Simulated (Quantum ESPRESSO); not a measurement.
# Energy-loss spectra of CsBr at finite momentum

What would EELS show for CsBr at finite q? The cell comes from an older database entry, whose edges can differ from later determinations, mostly by under a per cent.

Main program and level: Quantum ESPRESSO 7.5; DFT, PBE, plane waves with norm-conserving potentials (PseudoDojo), scalar-relativistic, Liouville-Lanczos linear response at finite momentum transfer.

The database entry behind the starting cell differs from later determinations by our own check (0.1 to 0.3 % short, probably kX units), so it need not match the best structure at ambient conditions.

## Step 1: The starting structure

The structure is cubic, space group Pm-3m (No. 221). The conventional cell has a = 4.286 Å, b = 4.286 Å, c = 4.286 Å, α = 90.00°, β = 90.00°, γ = 90.00°. Nearest to Cs lie 8 Br at 3.71 Å. Br has 8 Cs at 3.71 Å nearest. Farther neighbours and most contacts between anions are not listed.

## Step 2: Ground state

First the ground state: is it a metal or has it a gap?

This step: DFT, PBE, plane waves with norm-conserving potentials (PseudoDojo), scalar-relativistic, ground state (Quantum ESPRESSO 7.5).

File scf.in:

```
&control
  calculation = 'scf'
  prefix = 'x'
  outdir = './tmp'
  pseudo_dir = './'
  verbosity = 'high'
/
&system
  ibrav = 0
  nat = 2
  ntyp = 2
  ecutwfc = 70
  occupations = 'smearing'
  smearing = 'fd'
  degauss = 0.003675
  nbnd = 12
/
&electrons
  conv_thr = 1e-09
  electron_maxstep = 100
/
ATOMIC_SPECIES
  Cs 1.0 Cs.upf
  Br 1.0 Br.upf
CELL_PARAMETERS angstrom
  4.286000000000 0.000000000000 0.000000000000
  0.000000000000 4.286000000000 0.000000000000
  0.000000000000 0.000000000000 4.286000000000
ATOMIC_POSITIONS crystal
  Cs 0.000000000000 0.000000000000 0.000000000000
  Br 0.500000000000 0.500000000000 0.500000000000
K_POINTS automatic
  5 5 5 0 0 0
```

Started as:

```bash
mpirun -n 4 pw.x -nk 4 -in scf.in
```

The program printed:

```text
for quantum simulation of materials; please cite

     using ibrav=0 with symmetry is DISCOURAGED, use correct ibrav instead

     G-vector sticks info
     --------------------
     sticks:   dense  smooth     PW     G-vecs:    dense   smooth      PW
     Sum        1465    1465    421                42115    42115    6355

     Using Slab Decomposition

     bravais-lattice index     =            0
     lattice parameter (alat)  =       8.0994  a.u.
[...]
hartree contribution      =       8.82677489 Ry
     xc contribution           =     -24.24192374 Ry
     ewald contribution        =     -58.01597245 Ry

     convergence has been achieved in   7 iterations

     XML data file, charge density, pseudopotentials, collected wavefunctions

                                        0.00s GPU  (     148 calls)

=------------------------------------------------------------------------------=
   JOB DONE.
=------------------------------------------------------------------------------=
[key lines of the parts left out:]
!    total energy              =     -78.47861807 Ry
the Fermi energy is     5.2982 ev
```

Run time: 4.3 s. Hardware: 4 MPI ranks of Arm Neoverse V1, shared host; peak memory 0.08 GiB.

Numbers from this step:

| Quantity | Value |
| --- | --- |
| total energy | -78.48 Ry |
| gap on the k-mesh | 4.527 eV |
| direct gap on the mesh | 4.527 eV |

There is a gap, 4.53 eV on this mesh (points off the mesh can give less).

## Step 3: Ground state with the final occupations

The ground state once more, with the occupations that the first run showed to fit.

Changes to scf.in since step 2:

```diff
@@ -12,6 +12,3 @@
   ecutwfc = 70
-  occupations = 'smearing'
-  smearing = 'fd'
-  degauss = 0.003675
-  nbnd = 12
+  occupations = 'fixed'
 /
```

Started as:

```bash
mpirun -n 4 pw.x -nk 4 -in scf.in
```

The program printed:

```text
[banner, memory and clock lines left out]

     using ibrav=0 with symmetry is DISCOURAGED, use correct ibrav instead

     G-vector sticks info

     bravais-lattice index     =            0
     lattice parameter (alat)  =       8.0994  a.u.
     unit-cell volume          =     531.3163 (a.u.)^3
     number of atoms/cell      =            2
     number of atomic types    =            2
     number of electrons       =        16.00
     number of Kohn-Sham states=            8
[...]
!    total energy              =     -78.47861807 Ry
     estimated scf accuracy    <          6.0E-10 Ry

     The total energy is the sum of the following terms:
     one-electron contribution =      -5.04750820 Ry
     hartree contribution      =       8.82679438 Ry
     xc contribution           =     -24.24193180 Ry
     ewald contribution        =     -58.01597245 Ry

     convergence has been achieved in   9 iterations

     XML data file, charge density, pseudopotentials, collected wavefunctions

                                        0.00s GPU  (     139 calls)
```

It took 4 s on 4 MPI ranks; peak memory 0.08 GiB; 16 s of CPU time.

## Step 4: Loss function, TDDFT

At finite momentum transfer the loss function −Im 1/ε shows plasmons and single-particle transitions.

This step: DFT, PBE, plane waves with norm-conserving potentials (PseudoDojo), scalar-relativistic, Liouville-Lanczos linear response at finite momentum transfer (Quantum ESPRESSO 7.5).

File eels.in:

```
&lr_input
  prefix = 'x'
  outdir = './tmp'
  restart = .false.
/
&lr_control
  calculator = 'lanczos'
  itermax = 300
  q1 = 0.20464
  q2 = 0.0
  q3 = 0.0
  approximation = 'TDDFT'
  pseudo_hermitian = .true.
/
```

File spectrum.in:

```
&lr_input
  prefix = 'x'
  outdir = './tmp'
  eels = .true.
  itermax0 = 300
  itermax = 20000
  extrapolation = 'osc'
  epsil = 0.02205
  units = 1
  start = 0.0
  end = 40
  increment = 0.08
/
```

Started as:

```bash
mpirun -n 4 turbo_eels.x -nk 4 -in eels.in
turbo_spectrum.x -in spectrum.in
```

The program printed:

```text
[banner, memory and clock lines left out]

     IMPORTANT: XC functional enforced from input :
     Exchange-correlation= PBE
                           (   1   4   3   4   0   0   0)
     Any further DFT definition will be discarded

     G-vector sticks info

     I. Timrov, N. Vast, R. Gebauer, and S. Baroni,
     Electron energy loss and inelastic x-ray scattering cross sections
     from time-dependent density-functional perturbation theory
     Phys. Rev. B 88, 064301 (2013); ibid. 91, 139901 (2015).

     I. Timrov, N. Vast, R. Gebauer, and S. Baroni,
     to time-dependent density-functional perturbation theory
     Comp. Phys. Commun. 196, 460 (2015).

     O. Motornyi, N. Vast, I. Timrov, O. Baseggio, S. Baroni, and A. Dal Corso
     Electron energy loss spectroscopy of bulk gold with ultrasoft
     pseudopotentials and the Liouville-Lanczos method
     Phys. Rev. B  102, 035156 (2020).

     Using the TDDFT approximation

     Transferred momentum: q = (   0.20464   0.00000   0.00000  ) in units 2*pi/a

     G-vector sticks info

     bravais-lattice index     =            0
     lattice parameter (alat)  =       8.0994  a.u.
     unit-cell volume          =     531.3163 (a.u.)^3
     number of atoms/cell      =            2
     number of atomic types    =            2
     number of electrons       =        16.00
     number of Kohn-Sham states=            8
     kinetic-energy cutoff     =      70.0000  Ry
     charge density cutoff     =     280.0000  Ry
     Exchange-correlation= PBE
                           (   1   4   3   4   0   0   0)

     celldm(1)=   8.099366  celldm(2)=   0.000000  celldm(3)=   0.000000
     celldm(4)=   0.000000  celldm(5)=   0.000000  celldm(6)=   0.000000

     crystal axes: (cart. coord. in units of alat)
               a(1) = (   1.000000   0.000000   0.000000 )
               a(2) = (   0.000000   1.000000   0.000000 )
               a(3) = (   0.000000   0.000000   1.000000 )

     reciprocal axes: (cart. coord. in units 2 pi/alat)
               b(1) = (  1.000000  0.000000  0.000000 )
               b(2) = (  0.000000  1.000000  0.000000 )
               b(3) = (  0.000000  0.000000  1.000000 )

     ./Cs.upf
     Pseudo is Norm-conserving + core correction, Zval =  9.0
     Generated using ONCVPSP code by D. R. Hamann
     Using radial grid of 2414 points,  8 beta functions with:
                l(1) =   0
                l(2) =   0
                l(3) =   1
                l(4) =   1
                l(5) =   2
                l(6) =   2
                l(7) =   3
                l(8) =   3

     ./Br.upf
     Pseudo is Norm-conserving + core correction, Zval =  7.0
     Generated using ONCVPSP code by D. R. Hamann
     Using radial grid of 1098 points,  6 beta functions with:
                l(1) =   0
                l(2) =   0
                l(3) =   1
                l(4) =   1
                l(5) =   2
                l(6) =   2

     atomic species   valence    mass     pseudopotential
     Cs                9.00     1.00000     Cs( 1.00)
     Br                7.00     1.00000     Br( 1.00)

     48 Sym. Ops., with inversion, found

   Cartesian axes

     site n.     atom                  positions (alat units)
         1        Cs     tau(   1) = (   0.0000000   0.0000000   0.0000000  )
         2        Br     tau(   2) = (   0.5000000   0.5000000   0.5000000  )

     number of k points=    60
                       cart. coord. in units 2pi/alat
        k(    1) = (   0.0000000   0.0000000   0.0000000), wk =   0.0160000
        k(    2) = (   0.2046400   0.0000000   0.0000000), wk =   0.0000000
        k(    3) = (   0.0000000   0.0000000   0.2000000), wk =   0.0640000
        k(    4) = (   0.2046400   0.0000000   0.2000000), wk =   0.0000000
        k(    5) = (   0.0000000   0.0000000   0.4000000), wk =   0.0640000
        k(    6) = (   0.2046400   0.0000000   0.4000000), wk =   0.0000000
        k(    7) = (   0.0000000   0.2000000   0.2000000), wk =   0.0640000
        k(    8) = (   0.2046400   0.2000000   0.2000000), wk =   0.0000000
        k(    9) = (   0.0000000   0.2000000   0.4000000), wk =   0.1280000
        k(   10) = (   0.2046400   0.2000000   0.4000000), wk =   0.0000000
        k(   11) = (   0.0000000   0.4000000   0.4000000), wk =   0.0640000
        k(   12) = (   0.2046400   0.4000000   0.4000000), wk =   0.0000000
        k(   13) = (   0.2000000   0.2000000   0.2000000), wk =   0.0640000
        k(   14) = (   0.4046400   0.2000000   0.2000000), wk =   0.0000000
        k(   15) = (   0.2000000   0.2000000   0.4000000), wk =   0.1280000
        k(   16) = (   0.4046400   0.2000000   0.4000000), wk =   0.0000000
[...]
Dense  grid:    42115 G-vectors     FFT dimensions: (  45,  45,  45)

     The potential is recalculated from file :

     Starting wfcs are    9 atomic wfcs

     Band Structure Calculation
     Davidson diagonalization with overlap

     ethr =  1.00E-11,  avg # of iterations = 18.5

     End of band structure calculation

          k = 0.0000 0.0000 0.0000 (  5257 PWs)   bands (ev):

   -16.6366  -9.2378  -3.2272  -3.2272  -3.2272   3.1299   3.1299   3.1299

          k = 0.2046 0.0000 0.0000 (  5245 PWs)   bands (ev):

   -16.6174  -9.2432  -3.3762  -3.1896  -3.1896   2.5647   3.0575   3.0575

          k = 0.0000 0.0000 0.2000 (  5245 PWs)   bands (ev):

   -16.6181  -9.2429  -3.3707  -3.1911  -3.1911   2.5840   3.0603   3.0603

          k = 0.2046 0.0000 0.2000 (  5257 PWs)   bands (ev):

   -16.5999  -9.2323  -3.4473  -3.3043  -3.1581   2.4549   2.8739   3.0375

          k = 0.0000 0.0000 0.4000 (  5234 PWs)   bands (ev):

   -16.5879  -9.2536  -3.5767  -3.1309  -3.1309   1.9091   2.9430   2.9430

          k = 0.2046 0.0000 0.4000 (  5244 PWs)   bands (ev):

   -16.5712  -9.2163  -3.6460  -3.3831  -3.1060   2.1438   2.7778   2.9995

          k = 0.0000 0.2000 0.2000 (  5263 PWs)   bands (ev):

   -16.6006  -9.2327  -3.4430  -3.3014  -3.1594   2.4621   2.8780   3.0385

          k = 0.2046 0.2000 0.2000 (  5248 PWs)   bands (ev):

   -16.5831  -9.2134  -3.4034  -3.3955  -3.2928   2.5684   2.7607   2.7611

          k = 0.0000 0.2000 0.4000 (  5242 PWs)   bands (ev):

   -16.5719  -9.2178  -3.6432  -3.3738  -3.1070   2.1352   2.7836   2.9973

          k = 0.2046 0.2000 0.4000 (  5262 PWs)   bands (ev):

   -16.5556  -9.1832  -3.6591  -3.3723  -3.3236   2.2614   2.5727   2.8895

          k = 0.0000 0.4000 0.4000 (  5262 PWs)   bands (ev):

   -16.5457  -9.1581  -3.7648  -3.7137  -3.0677   2.4512   2.5964   3.0888

          k = 0.2046 0.4000 0.4000 (  5254 PWs)   bands (ev):

   -16.5300  -9.1283  -3.7031  -3.6775  -3.2949   2.3119   2.3921   2.7103

[...]
8 Sym.Ops. (no q -> -q+G )

                                    s                        frac. trans.

      isym =  1     identity

 cryst.   s( 1) = (     1          0          0      )
                  (     0          1          0      )
                  (     0          0          1      )

 cart.    s( 1) = (  1.0000000  0.0000000  0.0000000 )
                  (  0.0000000  1.0000000  0.0000000 )
                  (  0.0000000  0.0000000  1.0000000 )

 cryst.   s( 2) = (     1          0          0      )
                  (     0         -1          0      )
                  (     0          0         -1      )

 cart.    s( 2) = (  1.0000000  0.0000000  0.0000000 )
                  (  0.0000000 -1.0000000  0.0000000 )
                  (  0.0000000  0.0000000 -1.0000000 )

 cryst.   s( 3) = (     1          0          0      )
                  (     0          0         -1      )
                  (     0          1          0      )

 cart.    s( 3) = (  1.0000000  0.0000000  0.0000000 )
                  (  0.0000000  0.0000000  1.0000000 )
                  (  0.0000000 -1.0000000  0.0000000 )

 cryst.   s( 4) = (     1          0          0      )
                  (     0          0          1      )
                  (     0         -1          0      )

 cart.    s( 4) = (  1.0000000  0.0000000  0.0000000 )
                  (  0.0000000  0.0000000 -1.0000000 )
                  (  0.0000000  1.0000000  0.0000000 )

 cryst.   s( 5) = (     1          0          0      )
[...]
cart.    s( 5) = (  1.0000000  0.0000000  0.0000000 )
[...]
cryst.   s( 6) = (     1          0          0      )
[...]
cart.    s( 6) = (  1.0000000  0.0000000  0.0000000 )
[...]
cryst.   s( 7) = (     1          0          0      )
                  (     0          0         -1      )
                  (     0         -1          0      )

 cart.    s( 7) = (  1.0000000  0.0000000  0.0000000 )
                  (  0.0000000  0.0000000 -1.0000000 )
                  (  0.0000000 -1.0000000  0.0000000 )

 cryst.   s( 8) = (     1          0          0      )
                  (     0          0          1      )
                  (     0          1          0      )

 cart.    s( 8) = (  1.0000000  0.0000000  0.0000000 )
                  (  0.0000000  0.0000000  1.0000000 )
                  (  0.0000000  1.0000000  0.0000000 )

     G cutoff =  465.2650  (  42115 G-vectors)     FFT grid: ( 45, 45, 45)
     number of k points=    60
                       cart. coord. in units 2pi/a_0
[...]
k(   53) = (   0.4000000  -0.4000000   0.2000000), wk =   0.1280000
        k(   54) = (   0.6046400  -0.4000000   0.2000000), wk =   0.0000000
        k(   55) = (  -0.4000000  -0.4000000  -0.2000000), wk =   0.1280000
        k(   56) = (  -0.1953600  -0.4000000  -0.2000000), wk =   0.0000000
        k(   57) = (  -0.2000000   0.4000000   0.4000000), wk =   0.0640000
        k(   58) = (   0.0046400   0.4000000   0.4000000), wk =   0.0000000
        k(   59) = (  -0.4000000  -0.4000000  -0.4000000), wk =   0.0640000
        k(   60) = (  -0.1953600  -0.4000000  -0.4000000), wk =   0.0000000

     ./Cs.upf
     Pseudo is Norm-conserving + core correction, Zval =  9.0
     Generated using ONCVPSP code by D. R. Hamann
     Using radial grid of 2414 points,  8 beta functions with:
                l(1) =   0
                l(2) =   0
[...]
l(7) =   3
                l(8) =   3

     ./Br.upf
     Pseudo is Norm-conserving + core correction, Zval =  7.0
     Generated using ONCVPSP code by D. R. Hamann
     Using radial grid of 1098 points,  6 beta functions with:
                l(1) =   0
                l(2) =   0
                l(3) =   1
                l(4) =   1
                l(5) =   2
                l(6) =   2

     LANCZOS LINEAR-RESPONSE SPECTRUM CALCULATION

     Using the pseudo-Hermitian Lanczos algorithm

     Number of Lanczos iterations =    300

     Lanczos iteration:      1
     alpha(00000001)=  0.000000
     beta (00000001)=  0.472104
     gamma(00000001)=  0.472104
     z1=       1  0.000000000000000E+00  0.000000000000000E+00

     Lanczos iteration:      2
     alpha(00000002)=  0.000000
     beta (00000002)=  3.653138
     gamma(00000002)=  3.653138
     z1=       1  0.129232406199492E+00  0.465766554048986E-16

     Lanczos iteration:      3
     alpha(00000003)=  0.000000
     beta (00000003)= 17.398209
     gamma(00000003)= 17.398209
     z1=       1  0.000000000000000E+00  0.000000000000000E+00

     Lanczos iteration:      4
     alpha(00000004)=  0.000000
     beta (00000004)= 33.428317
     gamma(00000004)= 33.428317
     z1=       1 -0.672607107159294E-01 -0.225559524717360E-16

     Lanczos iteration:      5
     alpha(00000005)=  0.000000
     beta (00000005)= 42.538204
     gamma(00000005)= 42.538204
     z1=       1  0.000000000000000E+00  0.000000000000000E+00

     Lanczos iteration:      6
     alpha(00000006)=  0.000000
     beta (00000006)= 31.427322
     gamma(00000006)= 31.427322
     z1=       1  0.910402050358683E-01  0.288902917672320E-16

     Lanczos iteration:      7
     alpha(00000007)=  0.000000
     beta (00000007)= 35.205872
     gamma(00000007)= 35.205872
     z1=       1  0.000000000000000E+00  0.000000000000000E+00

     Lanczos iteration:      8
     alpha(00000008)=  0.000000
     beta (00000008)= 36.956837
     gamma(00000008)= 36.956837
     z1=       1 -0.867268428024015E-01 -0.267189110517655E-16

     Lanczos iteration:      9
     alpha(00000009)=  0.000000
     beta (00000009)= 32.390849
     gamma(00000009)= 32.390849
     z1=       1  0.000000000000000E+00  0.000000000000000E+00

     Lanczos iteration:     10
     alpha(00000010)=  0.000000
     beta (00000010)= 39.633144
     gamma(00000010)= 39.633144
     z1=       1  0.708789620794146E-01  0.202870391739319E-16

[... 280 further cycles ...]
     Lanczos iteration:    291
     alpha(00000291)=  0.000000
     beta (00000291)= 35.325161
     gamma(00000291)= 35.325161
     z1=       1  0.000000000000000E+00  0.000000000000000E+00

     Lanczos iteration:    292
     alpha(00000292)=  0.000000
     beta (00000292)= 35.895203
     gamma(00000292)= 35.895203
     z1=       1 -0.493188899071994E-02  0.321430856513186E-16

     Lanczos iteration:    293
     alpha(00000293)=  0.000000
     beta (00000293)= 35.317593
     gamma(00000293)= 35.317593
     z1=       1  0.000000000000000E+00  0.000000000000000E+00

     Lanczos iteration:    294
     alpha(00000294)=  0.000000
     beta (00000294)= 35.582393
     gamma(00000294)= 35.582393
     z1=       1  0.489518658352193E-02 -0.254610731572075E-16

     Lanczos iteration:    295
     alpha(00000295)=  0.000000
     beta (00000295)= 35.433325
     gamma(00000295)= 35.433325
     z1=       1  0.000000000000000E+00  0.000000000000000E+00

     Lanczos iteration:    296
     alpha(00000296)=  0.000000
     beta (00000296)= 35.690028
     gamma(00000296)= 35.690028
     z1=       1 -0.485997769024106E-02  0.187696182591795E-16

     Lanczos iteration:    297
     alpha(00000297)=  0.000000
     beta (00000297)= 35.371891
     gamma(00000297)= 35.371891
     z1=       1  0.000000000000000E+00  0.000000000000000E+00

     Lanczos iteration:    298
     alpha(00000298)=  0.000000
     beta (00000298)= 35.642530
     gamma(00000298)= 35.642530
     z1=       1  0.482307529870087E-02 -0.111849448552295E-16

     Lanczos iteration:    299
     alpha(00000299)=  0.000000
     beta (00000299)= 35.225447
     gamma(00000299)= 35.225447
     z1=       1  0.000000000000000E+00  0.000000000000000E+00

     Lanczos iteration:    300
     alpha(00000300)=  0.000000
     beta (00000300)= 35.879896
     gamma(00000300)= 35.879896
     z1=       1 -0.473510252725110E-02  0.373342183836752E-17
     End of Lanczos iterations

     Finished linear response calculation...

                                        0.00s GPU  (     150 calls)
                                        0.00s GPU  (    1200 calls)

     US routines

     EELS routines
                                        0.00s GPU  (     150 calls)
```

Elapsed: 95 s, on 4 MPI ranks; peak memory 0.14 GiB; 6.3 min of CPU time.

This step gave:

* f-sum rule violated by: 4.08 %
* centre of weight of the strongest loss peak in the window: 21.98 eV

(Continued in part 2 of 2.)

[Machine, clock, banner and «Message from routine» lines are left out of the logs.]

[Logs are printed without paths, hosts, clocks, repeated set-up lines and the standing remarks that a program may print on its own settings, such as how far it seeks lower states.]

[Hosts, paths, dates, database ids (printed as entryN), source tags and the programs' standing remarks are cut or masked in the printed files.]
